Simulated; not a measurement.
## Bands by layer and vacuum level of the (111) face of CsCl-type SrCd (slab Sr6Cd5)

How far below the vacuum do the levels of the (111) face of CsCl-type SrCd (slab Sr6Cd5) lie, and where along the normal do they sit?

Method: DFT, PBEsol, plane-wave PAW, default files, scalar-relativistic, in the first sound run; inputs show where later runs differ.

Report form: the programs' logs are mostly left out.

### 1. Set-up

The cell holds 11 atoms: 6 Sr and 5 Cd. Its edges and angles: a = 5.661 Å, b = 5.661 Å, c = 24.556 Å, α = 90.0°, β = 90.0°, γ = 60.0°. It derives from SrCd. How the cell was made: not stoichiometric; both faces alike. Regions: L1, 1 atom (1 Sr); L2, 1 atom (1 Cd); L3, 1 atom (1 Sr); mid, 3 atoms (2 Sr and 1 Cd); rest, 5 atoms (3 Cd and 2 Sr). Vacuum lies along c.

### 2. Layer-resolved bands, DOS and potential

The main run: bands along the zone's path, each state's share in the top and middle regions, the DOS and the planar potential.

Contents of input.yaml:

```yaml
crystal:
  lattice:
    - [5.6610968902, 0.0, 0.0]
    - [2.8305484451, 4.9026537202, 0.0]
    - [0.0, 0.0, 24.5556656378]
  atoms:
    - { symbol: Sr, position: [0.3333333333, 0.3333333333, 0.7333059774] }
    - { symbol: Cd, position: [0.6666666667, 0.6666666667, 0.6846006346] }
    - { symbol: Sr, position: [0.0, 0.0, 0.6388874948] }
    - { symbol: Cd, position: [0.3333333333, 0.3333333333, 0.5955255828] }
    - { symbol: Sr, position: [0.6666666667, 0.6666666667, 0.547059061] }
    - { symbol: Cd, position: [0.0, 0.0, 0.5] }
    - { symbol: Sr, position: [0.3333333333, 0.3333333333, 0.452940939] }
    - { symbol: Cd, position: [0.6666666667, 0.6666666667, 0.4044744172] }
    - { symbol: Sr, position: [0.0, 0.0, 0.3611125052] }
    - { symbol: Cd, position: [0.3333333333, 0.3333333333, 0.3153993654] }
    - { symbol: Sr, position: [0.6666666667, 0.6666666667, 0.2666940226] }
kpoints:
  mp_grid: { grid: [12, 12, 1] }
scf:
  occupations: { method: fermi_dirac, width: 0.05 }
  n_extra_bands: 22
hamiltonian:
  xc: pbesol
  pseudopotentials: { kind: paw }
output:
  forces: true
  write_potential: true
  volumetric_format: []
  dos:
    projected: true
    de: 0.05
    e_range: [-30, 12]
    method: { smearing: { sigma: 0.15, scheme: gaussian } }
  eigenstates:
    kpoints:
      - [-0.33333333, 0.33333333, 0.0]
      - [-0.375, 0.3125, 0.0]
      - [-0.41666667, 0.29166667, 0.0]
      - [-0.45833333, 0.27083333, 0.0]
      - [0.5, 0.25, 0.0]
      - [0.45833333, 0.22916667, 0.0]
      # [... 30 more points ...]
      - [-0.375, 0.25, 0.0]
      - [-0.35416667, 0.29166667, 0.0]
    e_range: [-8.0, 4.0]
    unfold:
      supercell_matrix: [[1, 0, 0], [0, 1, 0], [0, 0, 1]]
      layers:
        axis: 3
        edges: [0.103798, 0.382793, 0.3839, 0.6161, 0.617206, 0.896201]
```

The run is started by

```bash
dft run input.yaml --threads 8 --pin off --max-ram 20480MiB --backend cpu --events-out ev --progress --plain --runs-dir out
```

Elapsed: 43 s, on 8 threads of Arm Neoverse V1, shared host; peak memory 3.5 GiB.

Numbers from this step:

* free energy: -61875.2540 eV
* energy at zero smearing: -61875.2156 eV
* smearing term TS: 0.07680 eV
* Fermi energy: 3.613 eV
* symmetry operations: 12
* zero of energy: Fermi level
* share of occupied states in no projected shell: 0.0552 of the occupied states in the window
* DOS at the Fermi level: 9.233 states/eV/cell
* work function, upper face: 2.481 eV
* work function, lower face: 2.481 eV

A(k,E), total over k along the path and E. Zero: Fermi level.

Ten even steps from '0' (0.0 eV⁻¹) to '9' (10.8 eV⁻¹), each cell a mean:
```
777789987887777887777777778877
998888886422222357887789888899
667764222344344433457776789876
444456776678998666655555432334
554333345654344554333333344555
334432222345554432334455554333
112234444334443335666666533211
223433445555445554222110133322
432233332110001122211111112344
233211000000000000011000000122
000000000111111110000111111000
000000111000000001110000000000
012232111111111111122221111110
764211110000000001112233334567
012211001111111110001223332110
000111111000000001111100000000
000000111111111111110000000000
000000001111111110000000000000
000000000000000000000000000000
000000000000000000000000000000
000000000000000000000000000000
000000000000000000000000000000
```
Columns: k along the path (Å⁻¹) from 0 to 1.75; rows upwards: E (eV) from -7.7 to 2.97.

A(k,E), top over k along the path and E. Zero: Fermi level.

Ten even steps from '0' (0.01 eV⁻¹) to '9' (3.51 eV⁻¹), each cell a mean:
```
888778776676667766667888899988
877778875322222246787789877778
778864222333333323357776799977
334567877688998766655555432333
654333346643334565333333334556
334332221245554332333445554433
111223443334443334555555433211
223333334444334443221110122222
332222332110000123222111112333
222110000000000000011000000112
000000000111111100000111110000
000000010000000001100000000000
011222111111111111112111111110
543211110000000000111233333455
001111001111111110001112111100
000011111000000001111000000000
000000001111111110000000000000
000000000000000000000000000000
000000000000000000000000000000
000000000000000000000000000000
000000000000000000000000000000
000000000000000000000000000000
```
Columns: k along the path (Å⁻¹) from 0 to 1.75; rows upwards: E (eV) from -7.7 to 2.97.

A(k,E), middle over k along the path and E. Zero: Fermi level.

Ten even steps from '_' (0.01 eV⁻¹) to '@' (4.68 eV⁻¹), each cell a mean:
```
====++**##%%%%##****++======++******++++++============++====
@@@@%%%%##**####**==::......::--++**##************##%%%%@@@@
----======--::..::--------------::::--==++++********++++----
----------========++++**####**++====------======--::::::----
------::::::------============------::::::::::::::--==------
::::------::::::..::--======------::::------======----::::::
......::::--======----------------++************++--::......
::::::--------==++++++++++++++++++==::::......__..----::::::
==--::::------::....____________....................::--====
------::....__________________________....____________..::--
________________..................________............______
__________..::::..______________..::::..____________________
__..::------::........................::--::::::::::::....__
%%**==::::......____________________....::----::::--==++##%%
__..::::..______..................______....--======--::..__
______..::......__________________......::::________________
__________..::::....................::..____________________
________________..::::::::::::::..__________________________
____________________________________________________________
____________________________________________________________
____________________________________________________________
____________________________________________________________
```
Columns: k along the path (Å⁻¹) from 0 to 1.75; rows upwards: E (eV) from -7.7 to 2.97.

Peaks of A(k,E) at the labelled points: for each region the eleven nearest the zero at most, each over 6 % of that point's highest, and the highest may be left out; weight and spread sum the levels within three half widths or 0.3 eV, so near peaks share levels. Peaks of the spectral function, the first 40 of 99 rows:

```tsv
point	weight on	E (eV)	A (1/eV)	weight near the peak	rms spread of levels (eV)
K	total	-1.6	4.855	3	0.126
K	total	-1.34	8.739	4	0.19
K	total	-1.08	4.91	3	0.127
K	total	-0.48	8.213	2	0
K	total	0.46	6.031	3	0.082
K	total	0.62	9.734	4	0.127
K	total	0.8	6.473	4	0.155
K	total	0.98	5.869	4	0.204
K	total	1.28	8.957	3	0.137
K	total	1.88	10.82	5	0.107
K	total	2.02	12.6	7	0.147
K	top	-1.6	1.31	0.684	0.131
K	top	-1.34	1.878	1.067	0.209
K	top	-1.06	1.744	0.79	0.134
K	top	-0.48	2.588	0.63	0
K	top	0.62	3.395	1.415	0.127
K	top	0.8	2.535	1.48	0.152
K	top	0.98	2.093	1.359	0.207
K	top	1.28	2.647	0.935	0.142
K	top	1.86	4.201	1.827	0.097
K	top	2.02	4.658	2.288	0.14
K	top	2.24	3.537	1.993	0.137
K	middle	-1.6	2.211	1.62	0.119
K	middle	-1.34	4.956	1.849	0.158
K	middle	-1.08	1.431	1.409	0.099
K	middle	-0.48	3.007	0.732	0
K	middle	0.46	2.204	1.006	0.085
K	middle	0.62	2.897	1.152	0.117
K	middle	0.98	1.658	1.265	0.176
K	middle	1.28	3.624	1.119	0.126
K	middle	1.88	2.305	1.277	0.118
K	middle	2.24	6.788	2.904	0.103
K	middle	2.7	3.02	0.857	0.116
Γ	total	-1.98	4.104	1	0
Γ	total	-0.82	5.746	3	0.083
Γ	total	-0.66	9.134	3	0.083
Γ	total	-0.24	8.839	3	0.137
Γ	total	0.04	5.353	3	0.137
Γ	total	0.42	10.74	3	0.039
Γ	total	1.02	9.865	5	0.132
```

The DOS has structure finer than the step of the table below, so its rows give means over 1 eV, whole bins alone (the curve runs from -20.7 to 2.67 eV). Peaks (eV: height): total -18.7: 41.3, -17.7: 70.6, -8.5: 144; Cd 4d -8.5: 143; Cd 5s -3.5: 4.97; Sr 5s -3.9: 1.23, -1.0: 4.47, -0.5: 3.50, 1.3: 1.48.

* holds the states left over by the projection beside any projected weight of its own, shared among the starred shells. Table of DOS by E, zero at the Fermi level; means over each step; 7 of 8 lines; values in states/eV/cell:

```tsv
E (eV)	total	Cd 4d	Cd 5s	Sr 5s	Sr 4d*	Cd 5p*	Sr 5p
-20	0	0	0	0	0	0	0
-19	11.3	0.00455	0.0212	0.0134	0	6.1e-5	0
-18	22.9	0.0213	0.0775	0.0548	0	2.6e-4	0
-17	1.81	0.00168	0.00164	0.00331	0	1.3e-5	0
-16	0	0	0	0	0	0	0
-15	0	0	0	0	0	0	0
-14	0	0	0	0	0	0	0
-13	0	0	0	0	0	0	0
-12	0	0	0	0	0	0	0
-11	0	0	0	0	0	0	0
-10	0	0	0	0	0	0	0
-9	20.7	20.6	0.00959	0.0361	0.0120	0.0100	0.0128
-8	29.3	29.3	0.0193	0.0272	0.0148	0.0124	0.0159
-7	0	0	0	0	0	0	0
-6	0.123	0	0.0546	0.0672	1.3e-4	1.4e-4	7.9e-4
-5	1.62	0.00314	0.825	0.757	0.00460	0.00495	0.0250
-4	4.08	0.0168	2.92	0.987	0.0421	0.0377	0.0757
-3	3.79	0.0147	3.25	0.254	0.130	0.109	0.0328
-2	1.61	0.00402	0.384	1.02	0.110	0.0956	0.00486
-1	5.77	0.0197	0.515	3.19	1.10	0.925	0.0182
0	8.95	0.0145	0.529	1.66	3.67	3.06	0.00815
1	10.2	0.0139	0.216	0.942	4.95	4.12	0.00337
2	15.4	0.0135	0.214	0.834	7.79	6.50	0.00293
```

This run's widths, added to any smearing of the DOS itself: Gaussian 0.2 eV, Lorentzian 0.1 eV plus 0.05 an eV of depth. Intensity against binding energy, zero at the Fermi level; values in % of the maximum within 13 eV:

```tsv
binding energy (eV)	21.2 eV	100 eV	900 eV	1486.7 eV	8047.8 eV
-1	0.287	0.172	0.130	0.139	0.286
0	11.4	2.16	0.877	0.918	3.17
1	6.14	2.61	0.943	1.13	5.94
2	1.12	0.927	0.474	0.571	2.83
3	1.29	2.10	1.06	1.39	9.47
4	0.850	2.10	1.10	1.39	8.39
5	0.838	1.34	0.977	1.09	3.75
6	1.42	1.53	1.47	1.50	1.97
7	3.96	4.01	4.01	4.03	4.27
8	35.1	34.5	35.3	35.4	35.6
9	28.8	29.3	28.7	28.6	28.8
10	3.66	3.83	3.74	3.77	4.05
11	1.34	1.53	1.46	1.50	1.86
12	-	0.944	0.855	0.909	1.40
13	-	0.781	0.662	0.739	1.44
14	-	0.836	0.664	0.785	1.87
15	-	1.16	0.886	1.10	3.05
16	-	2.24	1.72	2.22	6.68
17	-	7.71	6.37	8.42	26.5
18	-	20.4	15.0	19.8	62.1
19	-	18.9	8.90	11.3	33.7
20	-	3.96	2.05	2.62	7.80
```

Maxima picked by a test of local sharpness, so broad peaks and shoulders can be missing; peaks within 0.45 eV of a curve's cut are left out. Valence peaks, by row:

```tsv
photon energy (eV)	binding energy (eV)	height (% of the maximum within 13 eV)	main shell	its share (%)
21.2	8.45	100	Cd 4d	99.82
21.2	0.3	19.78	Sr 4d*	93.73
100	18.65	24.63	Sr 4p	99.54
100	17.85	20.72	Sr 4p	99.25
100	8.5	100	Cd 4d	99.83
900	17.75	16.73	Sr 4p	99.16
900	8.45	100	Cd 4d	99.91
1487	17.75	22.19	Sr 4p	99.34
1487	8.45	100	Cd 4d	99.88
8048	17.75	70.27	Sr 4p	99.57
8048	8.45	100	Cd 4d	99.52
8048	3.4	12.06	Cd 5s	90.78
8048	1	5.994	Sr 5s	59.67
8048	0.45	6.404	Sr 5s	47.17
```

The planar mean, electrostatic potential oscillates, so the rows of the table below give means over windows of 2.32 Å about each position, cut where the curve ends. Its maxima inside the range that stand out by 2 % of the span (Å: eV): 7.8: -3.42, 10.2: -3.37, 12.4: -3.34, 14.3: -3.37, 16.8: -3.42. Its minima: 6.5: -7.43, 8.9: -7.69, 11.2: -7.36, 13.4: -7.36, 15.7: -7.69, 18.0: -7.43.

From the Fermi level. Table of planar mean, electrostatic potential by z; means over each step:

```tsv
z (Å)	planar mean, electrostatic potential (eV)
1.16	2.48
3.48	2.38
5.80	-2.01
8.12	-5.09
10.44	-5.03
12.76	-4.89
15.08	-5.15
17.40	-4.77
19.72	1.43
22.04	2.46
24.36	2.48
```

The spectra weight each projected shell by its atomic cross section (Dirac–Hartree–Slater) and angular factor, for unpolarised light with the analyser at 54.7° from the beam. Broadening, on top of any smearing of the DOS itself: a Gaussian of 0.2 eV and a Lorentzian of 0.1 eV plus 0.05 times the binding energy (full widths), Fermi edge at 300 K. Each atom is damped by exp[−depth/(λ cos θ)], θ = 60° from the normal, λ from the universal curve. Curves are cut 10 eV under the photon energy, above any shell that the free atom's threshold puts out of reach, or at the lower edge of the window: 11.2 eV at 21.2 eV, 20.8 eV at 100 eV, 20.8 eV at 900 eV, 20.8 eV at 1486.7 eV and 20.8 eV at 8047.8 eV. A star in tables and legends marks shells that hold the states left over by the projection (5.5 % of the filled ones), a stand-in for orbitals that the files don't project on. Dipole terms alone, which is rough above 3 keV; no background, satellites or final-state effects.

Share of each shell in the spectrum's area (%), by photon energy:

```tsv
shell	21.2 eV	100 eV	900 eV	1486.7 eV	8047.8 eV
Sr 5s	0.4	1.5	0.5	0.6	2.7
Sr 4p	0.0	35.4	26.8	32.2	54.1
Cd 5s	0.1	2.3	1.2	1.6	7.7
Cd 4d	83.3	59.3	70.8	65.0	35.0
Sr 4d*	15.4	1.3	0.5	0.4	0.1
```

Cross sections used, in Mb an electron:

```tsv
shell	21.2 eV	100 eV	900 eV	1486.7 eV	8047.8 eV
Sr 5s	0.031	0.011	3.8e-4	1.6e-4	5.2e-6
Sr 4p	-	0.056	0.0047	0.0018	2.3e-5
Cd 5s	0.0084	0.020	8.8e-4	3.6e-4	1.4e-5
Cd 4d	0.96	0.086	0.0091	0.0026	1.1e-5
Sr 4d*	2.5	0.023	0.0010	2.4e-4	5.6e-7
```

Regions along c: top from 15.2 to 22.0 Å, middle from 9.4 to 15.1 Å.

States with weight above 0.08 nearest the zero at K of the zone, within the window kept, -5.6 to 3.0 eV (levels that the program groups as degenerate share a row):

```tsv
E (eV)	weight, total	weight, top	weight, middle
-1.60	1.00	0.28	0.44
-1.33	2.00	0.41	1.18
-1.07	1.00	0.38	0.23
-0.47	2.00	0.63	0.73
0.44	1.00	0.29	0.41
0.61	2.00	0.70	0.60
0.80	1.00	0.42	0.15
0.99	1.00	0.36	0.28
1.28	2.00	0.58	0.84
1.86	2.00	0.81	0.36
```

States with weight above 0.08 nearest the zero at Γ of the zone, within the window kept, -5.6 to 3.0 eV (levels that the program groups as degenerate share a row):

```tsv
E (eV)	weight, total	weight, top	weight, middle
-0.83	1.00	0.33	0.33
-0.65	2.00	0.36	1.27
-0.25	2.00	0.71	0.57
0.04	1.00	0.40	0.17
0.41	2.00	0.54	0.91
0.49	1.00	0.39	0.19
1.02	2.00	0.40	1.21
1.24	1.00	0.22	0.54
1.31	2.00	0.82	0.35
1.39	2.00	0.67	0.65
```

States with weight above 0.08 nearest the zero at M of the zone, within the window kept, -5.6 to 3.0 eV (levels that the program groups as degenerate share a row):

```tsv
E (eV)	weight, total	weight, top	weight, middle
-0.29	1.00	0.22	0.55
-0.17	1.00	0.32	0.36
-0.15	1.00	0.34	0.33
0.00	1.00	0.18	0.64
0.10	1.00	0.32	0.35
0.31	1.00	0.37	0.25
0.50	1.00	0.28	0.43
0.59	1.00	0.36	0.28
1.07	1.00	0.36	0.28
1.18	1.00	0.27	0.45
```

The largest force component on a free atom is 0.008 eV/Å, so the atoms are at rest for these settings too. At the Fermi level the DOS is 9.23 states/eV a cell.

### 3. With spin–orbit coupling

This step: DFT, PBEsol, plane-wave PAW, default files, with spin-orbit coupling.

Spin–orbit coupling splits and shifts levels of heavy atoms, so the bands are solved again with spinors.

Contents of input.yaml:

```yaml
crystal:
  lattice:
    - [5.6610968902, 0.0, 0.0]
    - [2.8305484451, 4.9026537202, 0.0]
    - [0.0, 0.0, 24.5556656378]
  atoms:
    - { symbol: Sr, position: [0.3333333333, 0.3333333333, 0.7333059774] }
    - { symbol: Cd, position: [0.6666666667, 0.6666666667, 0.6846006346] }
    - { symbol: Sr, position: [0.0, 0.0, 0.6388874948] }
    - { symbol: Cd, position: [0.3333333333, 0.3333333333, 0.5955255828] }
    - { symbol: Sr, position: [0.6666666667, 0.6666666667, 0.547059061] }
    - { symbol: Cd, position: [0.0, 0.0, 0.5] }
    - { symbol: Sr, position: [0.3333333333, 0.3333333333, 0.452940939] }
    - { symbol: Cd, position: [0.6666666667, 0.6666666667, 0.4044744172] }
    - { symbol: Sr, position: [0.0, 0.0, 0.3611125052] }
    - { symbol: Cd, position: [0.3333333333, 0.3333333333, 0.3153993654] }
    - { symbol: Sr, position: [0.6666666667, 0.6666666667, 0.2666940226] }
kpoints:
  mp_grid: { grid: [12, 12, 1] }
  band_path:
    path:
      - [0.6666666666667, 0.3333333333333, 0.0]
      - [0.0, 0.0, 0.0]
      - [0.5, 0.0, 0.0]
      - [0.6666666666667, 0.3333333333333, 0.0]
    npoints: 20
scf:
  occupations: { method: fermi_dirac, width: 0.05 }
  n_extra_bands: 44
hamiltonian:
  xc: pbesol
  pseudopotentials: { kind: paw_fr }
output:
  forces: true
  write_potential: true
  volumetric_format: []
  fatbands: true
magnetization:
  noncollinear: true
  spin_orbit: true
```

Run time: 20 min. Hardware: 8 threads; peak memory 15 GiB; 2.6 h of CPU time.

Numbers from this step:

* free energy: -61892.0716 eV
* energy at zero smearing: -61892.0332 eV
* smearing term TS: 0.07678 eV
* Fermi energy: 3.612 eV

The electronic bands at the labelled points (eV, zero at the Fermi level; # counts the bands kept):

```tsv
point	#19	#20	#21	#22	#23	#24	#25	#26
K	-0.49	-0.49	-0.45	-0.45	0.44	0.44	0.61	0.61
halfway	-0.39	-0.39	-0.20	-0.20	-0.07	-0.07	0.36	0.36
Γ	-0.19	-0.19	0.05	0.05	0.34	0.34	0.47	0.47
halfway	-0.32	-0.32	-0.16	-0.16	-0.06	-0.06	0.45	0.45
M	-0.15	-0.15	0.00	0.00	0.10	0.10	0.30	0.30
halfway	-0.33	-0.33	-0.26	-0.26	0.36	0.36	0.44	0.44
K	-0.49	-0.49	-0.45	-0.45	0.44	0.44	0.61	0.61
```

The two runs compared:

```tsv
quantity	this run	base run	difference
work function, upper face (eV)	2.4805	2.4814	-9.0e-4
work function, lower face (eV)	2.4805	2.4814	-9.0e-4
```

Of the bands kept, 4 cross the Fermi level on this path (spinor bands, one electron each).

[end of part 1 of 2]

[Logs are printed without paths, hosts, clocks, repeated set-up lines and the standing remarks that a program may print on its own settings, such as how far it seeks lower states.]

[Hosts, paths, dates, database ids (printed as entryN), source tags and the programs' standing remarks are cut or masked in the printed files.]

[Maps of the electrostatic potential energy from the program leave out the sawtooth potential of an applied field or a dipole correction, so their vacuum need not be flat; work functions include it.]
